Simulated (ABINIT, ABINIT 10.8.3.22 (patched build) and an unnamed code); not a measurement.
# Excitons of BaO (Fm-3m) on ever denser meshes

Wanted: excitons and ε₂ of BaO (Fm-3m), with cost.

Calculated with ABINIT 10.8.3.22 (patched build) and the unnamed code; LDA and many-body steps on it, plane waves.

The database entry behind the starting cell differs from later determinations by our own check (about 0.7 % short), so it need not match the best structure at ambient conditions.

## 1. The structure

It takes space group Fm-3m (No. 225, cubic). The conventional cell has a = 5.500 Å, b = 5.500 Å, c = 5.500 Å, α = 90.00°, β = 90.00°, γ = 90.00°. Nearest to Ba lie 6 O at 2.75 Å. O has 6 Ba at 2.75 Å nearest. Farther neighbours and most contacts between anions are not listed.

Structure file:

```cif
data_structure
_symmetry_space_group_name_H-M 'P 1'
_symmetry_Int_Tables_number 1
_cell_length_a 3.8891
_cell_length_b 3.8891
_cell_length_c 3.8891
_cell_angle_alpha 60.000
_cell_angle_beta 60.000
_cell_angle_gamma 60.000
_cell_volume 41.59
loop_
_atom_site_label
_atom_site_type_symbol
_atom_site_fract_x
_atom_site_fract_y
_atom_site_fract_z
_atom_site_occupancy
Ba1 Ba 0.00000 0.00000 0.00000 1
O2 O 0.50000 0.50000 0.50000 1
```

The cell and positions come from the Crystallography Open Database and are kept as given unless a step says otherwise. Spin-orbit coupling is left out unless a step names it.

## 2. Empty states on the mesh, 4×4×4 mesh, 40 bands

This step: ABINIT 10.8.3.22 (patched build); DFT, LDA, plane waves, norm-conserving pseudopotentials.

The sums over transitions need many empty states on a uniform mesh; this step solves for them.

run.abi

```
acell 3*1.0 Angstrom
rprim 
  -0.000000000000 2.750000000000 2.750000000000
  2.750000000000 -0.000000000000 2.750000000000
  2.750000000000 2.750000000000 -0.000000000000
ntypat 2
znucl 56 8
natom 2
typat 1 2
xred 
  0.000000000000 0.000000000000 0.000000000000
  0.500000000000 0.500000000000 0.500000000000
pp_dirpath "pseudos"
pseudos "Ba.upf, O.upf"
ecut 36
ngkpt 4 4 4
nshiftk 1
shiftk 0 0 0
kptopt 1
chksymbreak 0
iscf -2
irdden 1
istwfk *1
nband 40
nbdbuf 4
tolwfr 1e-09
nstep 60
prtvol 0
indata_prefix "in"
outdata_prefix "out"
tmpdata_prefix "tmp"
```

Command:

```
abinit run.abi > log
```

Numbers of over 12 decimals in the logs are rounded to 6 here.

The program printed:

```text
.Version 10.8.3.22 of ABINIT. v10.8.2 released Aug 2026.

 Symmetries : space group Fm -3 m (#225); Bravais cF (face-center cubic)
[... echo of the input left out ...]
== DATASET  1 ==================================================================
-   mpi_nproc: 1, omp_nthreads: -1 (-1 if OMP is not activated)

--- !DatasetInfo
iteration_state: {dtset: 1, }
dimensions: {natom: 2, nkpt: 8, mband: 40, nsppol: 1, nspinor: 1, nspden: 1, mpw: 2914, }
cutoff_energies: {ecut:  36.0, pawecutdg:  -1.0, }
[...]
1.19395    1.19395    1.19395    1.20686    1.22713    1.22713    1.49887    1.51580
   1.51580    1.55180    1.55180    1.55180    1.69353    1.69850    1.69850    1.69850
 prteigrs : prtvol=0 or 1, do not print more k-points.

== END DATASET(S) ==============================================================
================================================================================

 -outvars: echo values of variables after computation  --------
            nband          40
             nkpt           8
          spgroup         225
 [... the other variables as echoed above ...]

 Calculation completed.
```

Elapsed: 16 s, on 1 MPI rank of Arm Neoverse V1, shared host; peak memory 0.07 GiB.

This step gave:

| Quantity | Value |
| --- | --- |
| gap | 1.801 eV |
| k of the valence top | 0.5, 0.5, 0 |
| k of the conduction bottom | 0.5, 0.5, 0 |
| least direct gap | 1.801 eV |
| k points computed | 8 |
| lowest point of the top converged band, above the valence top | 36.62 eV |

On this mesh the gap is 1.801 eV.

The density comes from a self-consistent run that is not shown.

## 3. Screening, 4×4×4 mesh, 36 bands, screening to 98 eV

The RPA dielectric matrix is built and inverted for each q.

This step: RPA screening on LDA, plane waves, norm-conserving pseudopotentials.

run.abi: that of step 2 with these lines changed.

```diff
@@ -20,10 +20,11 @@
 chksymbreak 0
-iscf -2
-irdden 1
 istwfk *1
-nband 40
-nbdbuf 4
-tolwfr 1e-09
-nstep 60
-prtvol 0
+occopt 1
+irdwfk 1
+optdriver 3
+nband 36
+ecuteps 3.6
+inclvkb 2
+awtr 1
+symchi 1
 indata_prefix "in"
```

Command:

```
abinit run.abi > log
```

The program printed:

```text
.Version 10.8.3.22 of ABINIT. v10.8.2 released Aug 2026.

 Symmetries : space group Fm -3 m (#225); Bravais cF (face-center cubic)
[... echo of the input left out ...]
== DATASET  1 ==================================================================
-   mpi_nproc: 1, omp_nthreads: -1 (-1 if OMP is not activated)

--- !DatasetInfo
iteration_state: {dtset: 1, }
dimensions: {natom: 2, nkpt: 8, mband: 36, nsppol: 1, nspinor: 1, nspden: 1, mpw: 2914, }
cutoff_energies: {ecut:  36.0, pawecutdg:  -1.0, }
[...]
--------------------------------------------------------------------------------
[... chi0 elements left out ...]
 For q-point:  0.000010 0.000020 0.000030
  dielectric constant =   4.3586
  dielectric constant without local fields =   4.8117

  Average fulfillment of the sum rule on Im[epsilon] for q-point    1 :     50.56  [%]
[... wings left out ...]
  q-point number  2        q = ( 0.250000, 0.000000, 0.000000) [r.l.u.]
--------------------------------------------------------------------------------
[... chi0 elements left out ...]
  Average fulfillment of the sum rule on Im[epsilon] for q-point    2 :     75.29  [%]

 [... 6 further q-points ...]
```

Wall time 12 s (1 MPI rank); peak memory 0.15 GiB.

Numbers from this step:

| Item | Value |
| --- | --- |
| ε∞ with local fields, on this mesh, along the program's q direction | 4.359 |
| the same without local fields | 4.812 |
| plasma frequency | 23.03 eV |
| plane waves in the screening matrix | 89 |

Local fields lower ε∞ by 9 %. On a Γ-centred mesh this coarse the value itself is usually too large, while a short band sum pulls it down.

## 4. Self-energy, 4×4×4 mesh, 36 bands, screening to 98 eV

The self-energy is evaluated for the states that the input lists, and the levels follow from it, in one-shot runs by the linearised quasiparticle equation.

This step: G0W0 on LDA, plane waves, norm-conserving pseudopotentials.

run.abi: that of step 3 with these lines changed.

```diff
@@ -23,8 +23,17 @@
 irdwfk 1
-optdriver 3
+optdriver 4
 nband 36
+gwcalctyp 0
+ecutsigx 36
+symsigma 1
+nkptgw 2
+kptgw 
+  0.5000000000 0.5000000000 0.0000000000
+  0.0000000000 0.0000000000 0.0000000000
+bdgw 
+  6 10
+  6 12
 ecuteps 3.6
-inclvkb 2
-awtr 1
-symchi 1
+irdscr 1
+ppmodel 1
 indata_prefix "in"
```

Command:

```
abinit run.abi > log
```

The program printed:

```text
.Version 10.8.3.22 of ABINIT. v10.8.2 released Aug 2026.

 Symmetries : space group Fm -3 m (#225); Bravais cF (face-center cubic)
[... echo of the input left out ...]
== DATASET  1 ==================================================================
-   mpi_nproc: 1, omp_nthreads: -1 (-1 if OMP is not activated)

--- !DatasetInfo
iteration_state: {dtset: 1, }
dimensions: {natom: 2, nkpt: 8, mband: 36, nsppol: 1, nspinor: 1, nspden: 1, mpw: 2914, }
cutoff_energies: {ecut:  36.0, pawecutdg:  -1.0, }
[...]
Band     E0 <VxcDFT>   SigX SigC(E0)      Z dSigC/dE  Sig(E)    E-E0       E
[...]
11  10.087 -10.115  -4.929  -3.601   0.843  -0.187  -8.779   1.335  11.422
       12  10.087 -10.115  -4.929  -3.601   0.843  -0.187  -8.779   1.335  11.422

== END DATASET(S) ==============================================================
================================================================================

 -outvars: echo values of variables after computation  --------
           etotal      0.0000000000E+00
            nband          36
             nkpt           8
          spgroup         225
 [... the other variables as echoed above ...]

 Calculation completed.
```

Wall time 5.2 s (1 MPI rank); peak memory 0.18 GiB.

Numbers from this step:

* G0W0 gap on the points computed: 3.108 eV
* starting gap on the mesh: 1.801 eV
* k of the valence top: 0.5, 0.5, 0
* k of the conduction bottom: 0.5, 0.5, 0
* least direct G0W0 gap on the computed points: 3.108 eV

The gap on the mesh goes from 1.80 eV to 3.11 eV, a correction of +1.31 eV.

The gap opens by 1.307 eV; the next steps shift the empty bands rigidly by 1.307 eV.

## 5. Excitons

Optical absorption needs the electron-hole interaction, solved here in a basis of vertical transitions on the mesh.

This step: Bethe-Salpeter equation on LDA with a scissors shift, plane waves, norm-conserving pseudopotentials.

run.abi: that of step 4 with these lines changed.

```diff
@@ -23,17 +23,17 @@
 irdwfk 1
-optdriver 4
-nband 36
-gwcalctyp 0
-ecutsigx 36
-symsigma 1
-nkptgw 2
-kptgw 
-  0.5000000000 0.5000000000 0.0000000000
-  0.0000000000 0.0000000000 0.0000000000
-bdgw 
-  6 10
-  6 12
+optdriver 99
+bs_calctype 1
+mbpt_sciss 1.307 eV
+bs_loband 6
+nband 12
+bs_exchange_term 1
+bs_coulomb_term 11
+bs_coupling 0
+bs_algorithm 1
+bs_freq_mesh 0 9 0.05 eV
+zcut 0.15 eV
 ecuteps 3.6
+ecutwfn 18
+inclvkb 2
 irdscr 1
-ppmodel 1
 indata_prefix "in"
```

Command:

```
abinit run.abi > log
```

The program printed:

```text
.Version 10.8.3.22 of ABINIT. v10.8.2 released Aug 2026.

 Symmetries : space group Fm -3 m (#225); Bravais cF (face-center cubic)
[... echo of the input left out ...]
== DATASET  1 ==================================================================
-   mpi_nproc: 1, omp_nthreads: -1 (-1 if OMP is not activated)

--- !DatasetInfo
iteration_state: {dtset: 1, }
dimensions: {natom: 2, nkpt: 8, mband: 12, nsppol: 1, nspinor: 1, nspden: 1, mpw: 1036, }
cutoff_energies: {ecut:  18.0, pawecutdg:  -1.0, }
electrons: {nelect:   1.60000000E+01, charge:   0.00000000E+00, occopt:   1.00000000E+00, tsmear:   1.00000000E-02, }

 Exciton: Calculation of dielectric properties by solving the Bethe-Salpeter equation
 in frequency domain and reciprocal space on a transitions basis set.
 Based on a program developed by L. Reining, V. Olevano, F. Sottile,
 S. Albrecht, and G. Onida. Incorporated in ABINIT by M. Giantomassi.

.Using double precision arithmetic ; gwpc =  8

[... cell and pseudopotentials left out ...]
--------------------------------------------------------------------------------

 ==== K-mesh for the wavefunctions ====
 Number of points in the irreducible wedge :     8
[... list of points left out ...]
 Together with 48 symmetry operations and time-reversal symmetry
 yields    64 points in the full Brillouin Zone.

 ==== Q-mesh for the screening function ====
 Number of points in the irreducible wedge :     8
[... list of points left out ...]
 Together with 48 symmetry operations and time-reversal symmetry
 yields    64 points in the full Brillouin Zone.

 vcoul_init : cutoff-mode = AUXILIARY_FUNCTION
 q-points for optical limit:   1
     1)      0.000010    0.000020    0.000030
 setmesh: FFT mesh size selected  =    24x   24x   24
          total number of points  =        13824

 ==== Fundamental parameters for the solution of the Bethe-Salpeter equation: ====
 Algorithm: Direct diagonalization.
 Dimension of the v, W matrices,  npweps  = 89
 Cutoff for the wavefunctions,    npwwfn  = 965
 Number of k-points in the IBZ,   nkibz   = 8
 Highest empty band included,     nband   = 12
 === Spin UP ===
 Number of resonant transitions          768
 Lowest occupied state                   6
 Highest occupied state                  8
 Lowest unoccupied state                 9
 Highest unoccupied state                12
 Minimum frequency [eV]           Emin    =   0.00
 Maximum frequency [eV]           Emax    =   9.00
 Frequency step [eV]              dE      =   0.05
 Lorentzian broadening [eV]       eta     =   0.15
 RPA L0 with KS energies and KS wavefunctions
 Scissors operator energy [eV] =          1.31
 Local fields effects (v term) included
 Excitonic effects (W term) included
 Full W_GG' included
 W is read from an external SCR file
 Resonant-only calculation (Hermitian case)

 Calculating epsilon_Macro(q-->0,w), along the following directions:
 q = (  0.955039  0.000000  0.000000) [r.l.u.]
 q = (  0.000000  0.955039  0.000000) [r.l.u.]
 q = (  0.000000  0.000000  0.955039) [r.l.u.]
 q = (  0.000000  0.827088  0.827088) [r.l.u.]
 q = (  0.827088  0.000000  0.827088) [r.l.u.]
 q = (  0.827088  0.827088  0.000000) [r.l.u.]
 Number of electrons calculated from density =   15.9906; Expected =   16.0000
 average of density, n =  0.056969
 r_s =    1.6122
 omega_plasma =   23.0237 [eV]

. Writing resonant excitonic Hamiltonian on file out_BSR; file size=   0.00 [Gb].
 Direct diagonalization of the resonant excitonic Hamiltonian, Matrix size= 768
. Using LAPACK sequential version.
 Excitonic eigenvalues in eV up to n=   32
   2.43944   2.44364   2.45315   2.65509   2.65627   2.65771   2.66058   2.67482
   2.67509   3.84754   3.84841   3.85345   3.86401   3.86508   3.86738   3.90352
   3.90358   3.90426   3.92930   3.92935   3.92950   4.50800   4.50824   4.50825
   4.70177   4.70695   4.71843   4.85779   4.87106   4.87524   4.89660   4.92013

 First excitonic eigenvalue=    2.44 [eV]
 Last  excitonic eigenvalue=   14.15 [eV]

 GW  direct gap       3.11  0.00 [eV]
 EXC direct gap       2.44  0.00 [eV]
 EXC binding energy   0.67  0.00 [eV]

 Excitonic eigenvalues up to the GW energy gap [eV]
  1 (  2.44  0.00)
  2 (  2.44  0.00)
  3 (  2.45  0.00)
  4 (  2.66  0.00)
  5 (  2.66  0.00)
  6 (  2.66  0.00)
  7 (  2.66  0.00)
  8 (  2.67  0.00)
  9 (  2.68  0.00)

 Macroscopic dielectric function:
 omega [eV] <KS_RPA_nlf>  <GW_RPA_nlf>  <BSE>
   0.0000   3.4380   0.0000   2.9324   0.0000   3.3212   0.0000
   0.0500   3.4384   0.0022   2.9326   0.0008   3.3214   0.0015
   0.1000   3.4394   0.0043   2.9330   0.0015   3.3222   0.0030
   0.1500   3.4412   0.0065   2.9336   0.0023   3.3234   0.0045
   0.2000   3.4437   0.0088   2.9345   0.0031   3.3252   0.0060
   0.2500   3.4470   0.0110   2.9357   0.0039   3.3274   0.0076
   0.3000   3.4510   0.0133   2.9371   0.0047   3.3302   0.0091
   0.3500   3.4558   0.0157   2.9388   0.0055   3.3334   0.0107
   0.4000   3.4613   0.0182   2.9407   0.0063   3.3372   0.0123
   0.4500   3.4677   0.0207   2.9429   0.0071   3.3416   0.0139

 Writing KS-RPA macroscopic dielectric function without local fields to file: out_RPA_NLF_MDF
 Writing GW-RPA macroscopic dielectric function without local fields to file: out_GW_NLF_MDF
 Writing EXC Macroscopic dielectric function to file: out_EXC_MDF

== END DATASET(S) ==============================================================
================================================================================

 -outvars: echo values of variables after computation  --------
           etotal      0.0000000000E+00
            nband          12
             nkpt           8
          spgroup         225
 [... the other variables as echoed above ...]

 Calculation completed.
```

The job ended after 51 s (1 MPI rank; peak memory 0.08 GiB).

This step gave:

```yaml
direct_gap_of_the_transition_levels: 3.108 eV
transitions_in_the_window: 768
first_strong_exciton_over_a_fiftieth_of_the_strongest_listed: 2.656 eV
lowest_state: 2.439 eV
binding_of_the_lowest_state_below_the_direct_gap: 0.6686 eV
coulomb_term_of_one_mesh_cell: 0.6770 eV
```

The binding is 0.99 times the screened Coulomb term of one mesh cell (0.68 eV), so it is not shown settled.

The lowest state lies at 2.439 eV, 0.669 eV under the direct gap.

Lines within 3 meV are set at the lowest of them, and the highest group, which the list may cut short, is left out. Exciton lines, with heights relative to the strongest:

| position (eV) | lines merged | oscillator strength, relative |
| --- | --- | --- |
| 2.439 | 1 | 0.0 |
| 2.444 | 1 | 0.0 |
| 2.453 | 1 | 0.0 |
| 2.655 | 4 | 56 |
| 2.675 | 2 | 43 |
| 3.848 | 2 | 6.2 |
| 3.853 | 1 | 0.1 |
| 3.864 | 3 | 100 |

The ε₂ has structure finer than the step of the table below, so its rows give means over 0.25 eV, whole bins alone (the curve runs from 0 to 9 eV). Peaks (eV: height): BSE 2.650: 2.66, 3.850: 3.06, 4.500: 3.20, 6.150: 8.77, 7.850: 6.10, 8.350: 5.55; no electron-hole interaction 3.350: 2.07, 4.550: 2.32, 5.200: 2.02, 5.700: 2.37, 6.900: 6.09, 8.550: 6.41; Kohn-Sham, no shift 2.000: 2.06, 3.250: 2.32, 4.400: 2.38, 5.600: 6.09, 7.200: 6.45, 7.750: 6.56, 8.400: 4.8.

Mean over the three Cartesian directions of q; broadening 0.15 eV; transition window only. Limits: finite bands, cutoff and mesh; no spin-orbit coupling; coarse k mesh; exciton not shown settled in the k mesh. The ε₂ by photon energy; means over each step:

| photon energy (eV) | BSE | no electron-hole interaction | Kohn-Sham, no shift |
| --- | --- | --- | --- |
| 0.25 | 0.00758 | 0.00390 | 0.0111 |
| 0.50 | 0.0156 | 0.00792 | 0.0235 |
| 0.75 | 0.0248 | 0.0122 | 0.0393 |
| 1.00 | 0.0359 | 0.0171 | 0.0625 |
| 1.25 | 0.0505 | 0.0227 | 0.104 |
| 1.50 | 0.0716 | 0.0295 | 0.203 |
| 1.75 | 0.107 | 0.0384 | 0.596 |
| 2.00 | 0.179 | 0.0507 | 1.72 |
| 2.25 | 0.388 | 0.0697 | 0.801 |
| 2.50 | 1.38 | 0.104 | 0.344 |
| 2.75 | 1.98 | 0.181 | 0.358 |
| 3.00 | 0.650 | 0.451 | 0.810 |
| 3.25 | 0.435 | 1.56 | 1.94 |
| 3.50 | 0.672 | 1.08 | 1.04 |
| 3.75 | 2.06 | 0.389 | 1.40 |
| 4.00 | 2.05 | 0.339 | 1.52 |
| 4.25 | 1.42 | 0.631 | 1.58 |
| 4.50 | 2.73 | 1.83 | 2.02 |
| 4.75 | 1.81 | 1.24 | 1.26 |
| 5.00 | 2.38 | 1.18 | 1.16 |
| 5.25 | 1.70 | 1.69 | 1.69 |
| 5.50 | 1.45 | 1.37 | 4.44 |
| 5.75 | 2.39 | 2.11 | 4.70 |
| 6.00 | 6.12 | 1.43 | 4.52 |
| 6.25 | 6.36 | 1.09 | 4.57 |
| 6.50 | 3.97 | 1.51 | 3.34 |
| 6.75 | 4.20 | 3.60 | 3.50 |
| 7.00 | 3.75 | 5.08 | 3.87 |
| 7.25 | 2.63 | 4.42 | 5.80 |
| 7.50 | 2.64 | 4.59 | 4.98 |
| 7.75 | 4.70 | 3.74 | 5.75 |
| 8.00 | 4.81 | 3.27 | 3.37 |
| 8.25 | 4.98 | 3.65 | 3.44 |
| 8.50 | 3.55 | 5.70 | 4.12 |
| 8.75 | 2.44 | 5.00 | 2.60 |

## 6. Triplet (no exchange term)

run.abi: that of step 5 with these lines changed.

```diff
@@ -28,3 +28,3 @@
 nband 12
-bs_exchange_term 1
+bs_exchange_term 0
 bs_coulomb_term 11
@@ -32,3 +32,3 @@
 bs_algorithm 1
-bs_freq_mesh 0 9 0.05 eV
+bs_freq_mesh 0 7 0.05 eV
 zcut 0.15 eV
```

Command:

```
abinit run.abi > log
```

The program printed:

```text
.Version 10.8.3.22 of ABINIT. v10.8.2 released Aug 2026.

 Symmetries : space group Fm -3 m (#225); Bravais cF (face-center cubic)
[... echo of the input left out ...]
== DATASET  1 ==================================================================
-   mpi_nproc: 1, omp_nthreads: -1 (-1 if OMP is not activated)

--- !DatasetInfo
iteration_state: {dtset: 1, }
dimensions: {natom: 2, nkpt: 8, mband: 12, nsppol: 1, nspinor: 1, nspden: 1, mpw: 1036, }
cutoff_energies: {ecut:  18.0, pawecutdg:  -1.0, }
electrons: {nelect:   1.60000000E+01, charge:   0.00000000E+00, occopt:   1.00000000E+00, tsmear:   1.00000000E-02, }

 Exciton: Calculation of dielectric properties by solving the Bethe-Salpeter equation
 in frequency domain and reciprocal space on a transitions basis set.
 Based on a program developed by L. Reining, V. Olevano, F. Sottile,
 S. Albrecht, and G. Onida. Incorporated in ABINIT by M. Giantomassi.

.Using double precision arithmetic ; gwpc =  8

[... cell and pseudopotentials left out ...]
--------------------------------------------------------------------------------

 ==== K-mesh for the wavefunctions ====
 Number of points in the irreducible wedge :     8
[... list of points left out ...]
 Together with 48 symmetry operations and time-reversal symmetry
 yields    64 points in the full Brillouin Zone.

 ==== Q-mesh for the screening function ====
 Number of points in the irreducible wedge :     8
[... list of points left out ...]
 Together with 48 symmetry operations and time-reversal symmetry
 yields    64 points in the full Brillouin Zone.

 vcoul_init : cutoff-mode = AUXILIARY_FUNCTION
 q-points for optical limit:   1
     1)      0.000010    0.000020    0.000030
 setmesh: FFT mesh size selected  =    24x   24x   24
[...]
average of density, n =  0.056969
 r_s =    1.6122
 omega_plasma =   23.0237 [eV]

. Writing resonant excitonic Hamiltonian on file out_BSR; file size=   0.00 [Gb].
 Direct diagonalization of the resonant excitonic Hamiltonian, Matrix size= 768
. Using LAPACK sequential version.
 Excitonic eigenvalues in eV up to n=   32
   2.43299   2.44357   2.45172   2.64169   2.64615   2.64804   2.65244   2.66683
   2.66710   3.82824   3.82924   3.83585   3.84454   3.84616   3.84839   3.90074
   3.90096   3.90153   3.92929   3.92933   3.92948   4.49264   4.49308   4.49311
   4.65087   4.70010   4.71149   4.83836   4.86512   4.87019   4.88761   4.90005

 First excitonic eigenvalue=    2.43 [eV]
 Last  excitonic eigenvalue=   12.03 [eV]

 GW  direct gap       3.11  0.00 [eV]
 EXC direct gap       2.43  0.00 [eV]
 EXC binding energy   0.68  0.00 [eV]

 Excitonic eigenvalues up to the GW energy gap [eV]
  1 (  2.43  0.00)
  2 (  2.44  0.00)
  3 (  2.45  0.00)
[...]
8 (  2.67  0.00)
  9 (  2.67  0.00)

 Macroscopic dielectric function:
 omega [eV] <KS_RPA_nlf>  <GW_RPA_nlf>  <BSE>
   0.0000   3.4380   0.0000   2.9324   0.0000   3.3895   0.0000
   0.0500   3.4384   0.0022   2.9326   0.0008   3.3898   0.0016
   0.1000   3.4394   0.0043   2.9330   0.0015   3.3906   0.0033
[...]
0.4000   3.4613   0.0182   2.9407   0.0063   3.4070   0.0134
   0.4500   3.4677   0.0207   2.9429   0.0071   3.4117   0.0152

 Writing KS-RPA macroscopic dielectric function without local fields to file: out_RPA_NLF_MDF
 Writing GW-RPA macroscopic dielectric function without local fields to file: out_GW_NLF_MDF
 Writing EXC Macroscopic dielectric function to file: out_EXC_MDF

== END DATASET(S) ==============================================================
================================================================================

 -outvars: echo values of variables after computation  --------
           etotal      0.0000000000E+00
            nband          12
             nkpt           8
          spgroup         225
 [... the other variables as echoed above ...]

 Calculation completed.
```

Elapsed: 50 s, on 1 MPI rank; peak memory 0.08 GiB.

The lowest triplet lies at 2.433 eV; without spin-orbit coupling triplets are dark, so no spectrum is read.

(Continued in part 2 of 3.)

[Paths, hosts, dates, memory and timing lines, banners, echoed tables and standing remarks are left out of the program output.]

[Logs are printed without paths, hosts, clocks, repeated set-up lines and the standing remarks that a program may print on its own settings, such as how far it seeks lower states.]

[Runs of the session that timed out or met a known fault of the program may be left out.]

[Hosts, paths, dates, database ids (printed as entryN), source tags and the programs' standing remarks are cut or masked in the printed files.]

[G0W0 gaps are taken among the corrected bands and points alone; a level outside them can change the order at an edge.]

[Where the unnamed code stands beside ABINIT at settings called matched, ABINIT's density can come from a denser mesh and the files from another edition; pairs whose starting gaps differed by over 0.03 eV were left out, so agreement reads better than it is.]
